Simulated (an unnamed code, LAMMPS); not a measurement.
**What do other settings change for 71TiO2-29Al2O3 (mol %) with crystalline order left by the classical run (122 atoms)?**

Density of this cell: 3.48 g/cm³. The cell holds 122 atoms: 24 Ti, 20 Al and 78 O. Cell: a = 11.191 Å, b = 11.191 Å, c = 11.191 Å, α = 90.0°, β = 90.0°, γ = 90.0°. 122 atoms (24 Ti, 20 Al, 78 O) placed at random at 3.34 g/cm³, melted at 4000 K for 10 ps at fixed volume with the Morse and Coulomb pair potential with partial charges (Pedone, Malavasi, Menziani, Cormack and Segre, J. Phys. Chem. B 110, 11780 (2006)). Quenched from 4000 K to 300 K at 6 K/ps and fixed volume, held 10 ps at zero pressure, then minimised at fixed cell.

Geometry: as built.

Reference run: Kohn-Sham DFT, PBE, PAW (set soft_2), plane waves (unnamed code), cutoff 420 eV, Γ point, fixed occupations.

```
r.m.s. force component                           : 0.6252 eV/Å
pressure                                         : 8.467 GPa
gap (highest filled to lowest empty level) : 2.459 eV
SCF cycles                                       : 12
time                                             : 45 s on 4 threads of Arm Neoverse V1, shared host
```

Variants, in no order:
A. cutoff 250 eV
B. k-mesh 2×2×2
C. functional BLYP
D. functional revPBE

**Question.** Rank the variants by how far their forces lie from the reference's, least first.

B, D, C, A.

| variant | Δ force, r.m.s. (meV/Å) | share of r.m.s. force (%) |
| --- | --- | --- |
| B. k-mesh 2×2×2 | 9.82 | 1.57 |
| D. functional revPBE | 32.5 | 5.20 |
| C. functional BLYP | 74.4 | 11.9 |
| A. cutoff 250 eV | 229 | 36.6 |

[Logs are printed without paths, hosts, clocks, repeated set-up lines and the standing remarks that a program may print on its own settings, such as how far it seeks lower states.]

[Hosts, paths, dates, database ids (printed as entryN), source tags and the programs' standing remarks are cut or masked in the printed files.]
